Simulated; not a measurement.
# SnO2 (P4_2/mnm):V_O, thermodynamic levels from a 24-atom cell, part 2 of 2

Wanted: the transition levels of a vacancy in SnO2 (P4_2/mnm), from a cell of 24 host atoms with 1 O taken out.

Place-levels on PBEsol runs: charge-transition levels and formation energies with image-charge correction and potential alignment at the atomic sites; PAW set soft_1.

So far. Step 5 (place-levels, PBEsol, k-mesh 1x1x1 Gamma): Under PBEsol the gap is 0.93 eV, (+1/0) 0.05, (0/−1) 1.47 (outside the gap) (with band filling) eV. Step 6 (place-levels, PBEsol, k-mesh 1x1x1 quarter point): Under PBEsol the gap is 0.93 eV, (+1/0) 1.07 (outside the gap), (0/−1) 1.08 (outside the gap) (with band filling) eV; the stage before (PBEsol, at other k-points) gave a gap of 0.93 eV and levels within 1.02 eV of these.

### Step 7. place-levels, PBEsol, k-mesh 2x2x2 Gamma

The energy is taken again at a 2×2×2 Γ-centred mesh, on the same structure.

Input file qm1_M1.s3/input.yaml:

```yaml
crystal:
  checkpoint: "../qm1_M1.relax.run"
  host: checkpoint
total_charge: -1
basis:
  ecutwfc: 420
  xc_grid: 2
hamiltonian:
  xc: pbesol
  pseudopotentials: { kind: paw, paw: { folder: soft_1 }, xc_functional: pbe }
kpoints:
  mp_grid: { grid: [2, 2, 2] }
magnetization:
  spin_polarized: true
  initial_magnetization: 1
  spin_locking: { lock_magnetization: hard }
scf:
  occupations: { method: fermi_dirac, width: 0.01 }
  max_iter: 60
output:
  forces: true
  eigenvalues: true
  charged_corrections:
    epsilon: [4.6, 4.6, 4.91]
    static_epsilon: [13.48, 13.48, 10.42]
    defect_position: [0.193728, 0.5, 0.5]
checkpoint:
  read: "../qm1_M1.relax.run"
  write: "../qm1_M1.s3.run"
  compress: false
  write_wavefunctions: false
  write_every: 100000
```

It took 15 s on 4 threads of Arm Neoverse V1, shared host; peak memory 1.2 GiB; 57 s of CPU time.

Input file levels.s3.yaml:

```yaml
host:
  run: host.s3.run
  levels_from: { run: edges.s3.run }
states: [qm1_M1.s3.run, q0.s3.run, qp1_M1.s3.run]
geometry_from:
  qm1_M1.s3.run: qm1_M1.relax.run
  q0.s3.run: q0.relax.run
  qp1_M1.s3.run: qp1_M1.relax.run
  host.s3.run: host.relax.run
chemical_potentials:
  O:
    energy: -558.291301
    dataset: <sha256 of the dataset>
```

Started as:

```console
dft place-levels levels.s3.yaml -- --threads 4 --pin off --max-ram 15073MiB
```

The job ended after 0.17 s (4 threads).

Under PBEsol the gap is 0.93 eV, (+1/0) 1.08 (outside the gap), (0/−1) 0.98 (outside the gap) (with band filling) eV; the stage before (PBEsol, at other k-points) gave a gap of 0.93 eV and levels within 0.10 eV of these.

### Step 8. Levels against the band edges, PBEsol, k-mesh 3x3x3 Gamma

The energy is taken again at a 3×3×3 Γ-centred mesh, on the same structure.

qm1_M1.s4/input.yaml, as its differences from qm1_M1.s3/input.yaml of step 7:

```diff
@@ -11,3 +11,3 @@
 kpoints:
-  mp_grid: { grid: [2, 2, 2] }
+  mp_grid: { grid: [3, 3, 3] }
 magnetization:
@@ -28,3 +28,3 @@
   read: "../qm1_M1.relax.run"
-  write: "../qm1_M1.s3.run"
+  write: "../qm1_M1.s4.run"
   compress: false
```

The job ended after 57 s (4 threads; peak memory 1.4 GiB).

Input file levels.s4.yaml:

```yaml
host:
  run: host.s4.run
  levels_from: { run: edges.s4.run }
states: [qm1_M1.s4.run, q0.s4.run, qp1_M1.s4.run]
geometry_from:
  qm1_M1.s4.run: qm1_M1.relax.run
  q0.s4.run: q0.relax.run
  qp1_M1.s4.run: qp1_M1.relax.run
  host.s4.run: host.relax.run
chemical_potentials:
  O:
    energy: -558.291301
    dataset: <sha256 of the dataset>
```

Started as:

```console
dft place-levels levels.s4.yaml -- --threads 4 --pin off --max-ram 15073MiB
```

Elapsed: 0.19 s, on 4 threads.

Under PBEsol the gap is 0.93 eV, (+1/0) 1.07 (outside the gap), (0/−1) 1.04 (outside the gap) (with band filling) eV; the stage before (PBEsol, at other k-points) gave a gap of 0.93 eV and levels within 0.06 eV of these.

### Step 9. Side by side

Levels between neighbouring charges, in eV above each run's own valence top:

|  | gap (eV) | (+1/0) | (0/−1) | CPU time a state at this stage (restarts are quicker than cold starts) |
| --- | --- | --- | --- | --- |
| PBEsol, 2×2×2 shifted mesh | 0.93 | 1.07 | 1.08 | 70 s |
| k-mesh 1x1x1 Gamma | 0.93 | 0.05 | 1.47 | 11 s |
| k-mesh 1x1x1 quarter point | 0.93 | 1.07 | 1.08 | 7.1 s |
| k-mesh 2x2x2 Gamma | 0.93 | 1.08 | 0.98 | 45 s |
| k-mesh 3x3x3 Gamma | 0.93 | 1.07 | 1.04 | 2.9 min |

Cost of the single points in the series (mean over the states), on Arm Neoverse V1, shared host:

```
                   setting  threads  wall time  peak memory (GiB)  SCF cycles  plane waves
        k-mesh 1x1x1 Gamma        4      3.1 s               0.51          12         5725
k-mesh 1x1x1 quarter point        4      2.1 s               0.61           2         5725
        k-mesh 2x2x2 Gamma        4       12 s                1.2           9         5725
        k-mesh 3x3x3 Gamma        4       45 s                1.4           9         5725
```

### Step 10. Summary of results

```yaml
gap_of_the_host: 0.93 eV (PBEsol)
level_plus_1_over_0: 1.07 eV above the valence top, past the conduction bottom
level_0_minus_1: 1.08 eV above the valence top, past the conduction bottom (2.92 eV above the valence top without the band-filling term)
lowest_of_the_charges_placed_just_above_the_valence_top_0p02_ev: +1
lowest_of_the_charges_placed_just_below_the_conduction_bottom_0p02_ev: +1
lowest_formation_energy_at_mid_gap_of_the_charges_run_o_rich: 3.50 eV
lowest_formation_energy_at_mid_gap_of_the_charges_run_sn_rich: 0.89 eV
```

Of the charges placed (−1, 0 and +1), +1 is the lowest from 0.02 eV above the valence top to 0.02 eV below the conduction bottom, a gap of 0.93 eV. (+1/0) lies 0.14 eV from a band edge, less than the doubt on such levels. Charges above +1 were not placed, so these runs say nothing of levels that involve them. States placed: +1 at 1 μB; 0 at 0 μB; −1 at 1 μB. Other spin states or structures, where not listed, weren't placed. The program finds carriers beyond a band edge of the host and adds a band-filling term at charge −1 (-1.84 eV); steps to such a charge show no bound level, and a defect level inside a band would be read the same way. Against the last setting (k-mesh 3x3x3 Gamma) the levels differ by up to 1.02 eV at k-mesh 1x1x1 Gamma, 0.04 eV at k-mesh 1x1x1 quarter point, 0.06 eV at k-mesh 2x2x2 Gamma; coarse members of the series are not the defect's levels. Going from one point at (¼, ¼, ¼) to a 2×2×2 shifted mesh moves the levels that carry no band-filling term by up to 0.00 eV and formation energies against the elements by up to 0.00 eV; band-filling terms, which differ between samplings, are in these energies. Levels were also placed, and are left out here, under PBEsol at 1x1x1 shifted 0.5 0.5 0.5, since its corrections are too large to trust. The program doubts the alignment of potentials for at least one state, a sign that the cell is small. Limits: the images are only 6.4 Å apart; PBEsol makes the gap too small and tends to spread out bound carriers; where a gas molecule sets a chemical potential or the host's formation energy, its binding is uncorrected; spin–orbit coupling, which can matter with heavy atoms, is left out; force components of up to 0.32 eV/Å remain in a run at the final settings.

Comparison with the measured values:

| quantity | measured | PBEsol |
| --- | --- | --- |
| band gap (least gap of the host) (eV) | 3.6 | 0.93 (-2.67 eV) |

Measured values from pmc:9565917 (2022).

How well it matches: The band gap is off by -2.67 eV. Local and semilocal functionals usually give gaps below the measured ones. Spin-orbit coupling, left out here, can change the gap with such heavy elements. Zero-point and thermal motion shift the measured gap.

[Logs are printed without paths, hosts, clocks, repeated set-up lines and the standing remarks that a program may print on its own settings, such as how far it seeks lower states.]

[Hosts, paths, dates, database ids (printed as entryN), source tags and the programs' standing remarks are cut or masked in the printed files.]

[Where a table of states has a column of steps, it counts the stored structures, which are thinned; the runs took as many ionic steps or more.]

[A defect's name tells the site on which it was built; relaxed atoms can leave that site.]

[For some hosts the program warned that the k-mesh of the response run may be too coarse for force constants and the static dielectric constant; such warnings are not shown here.]
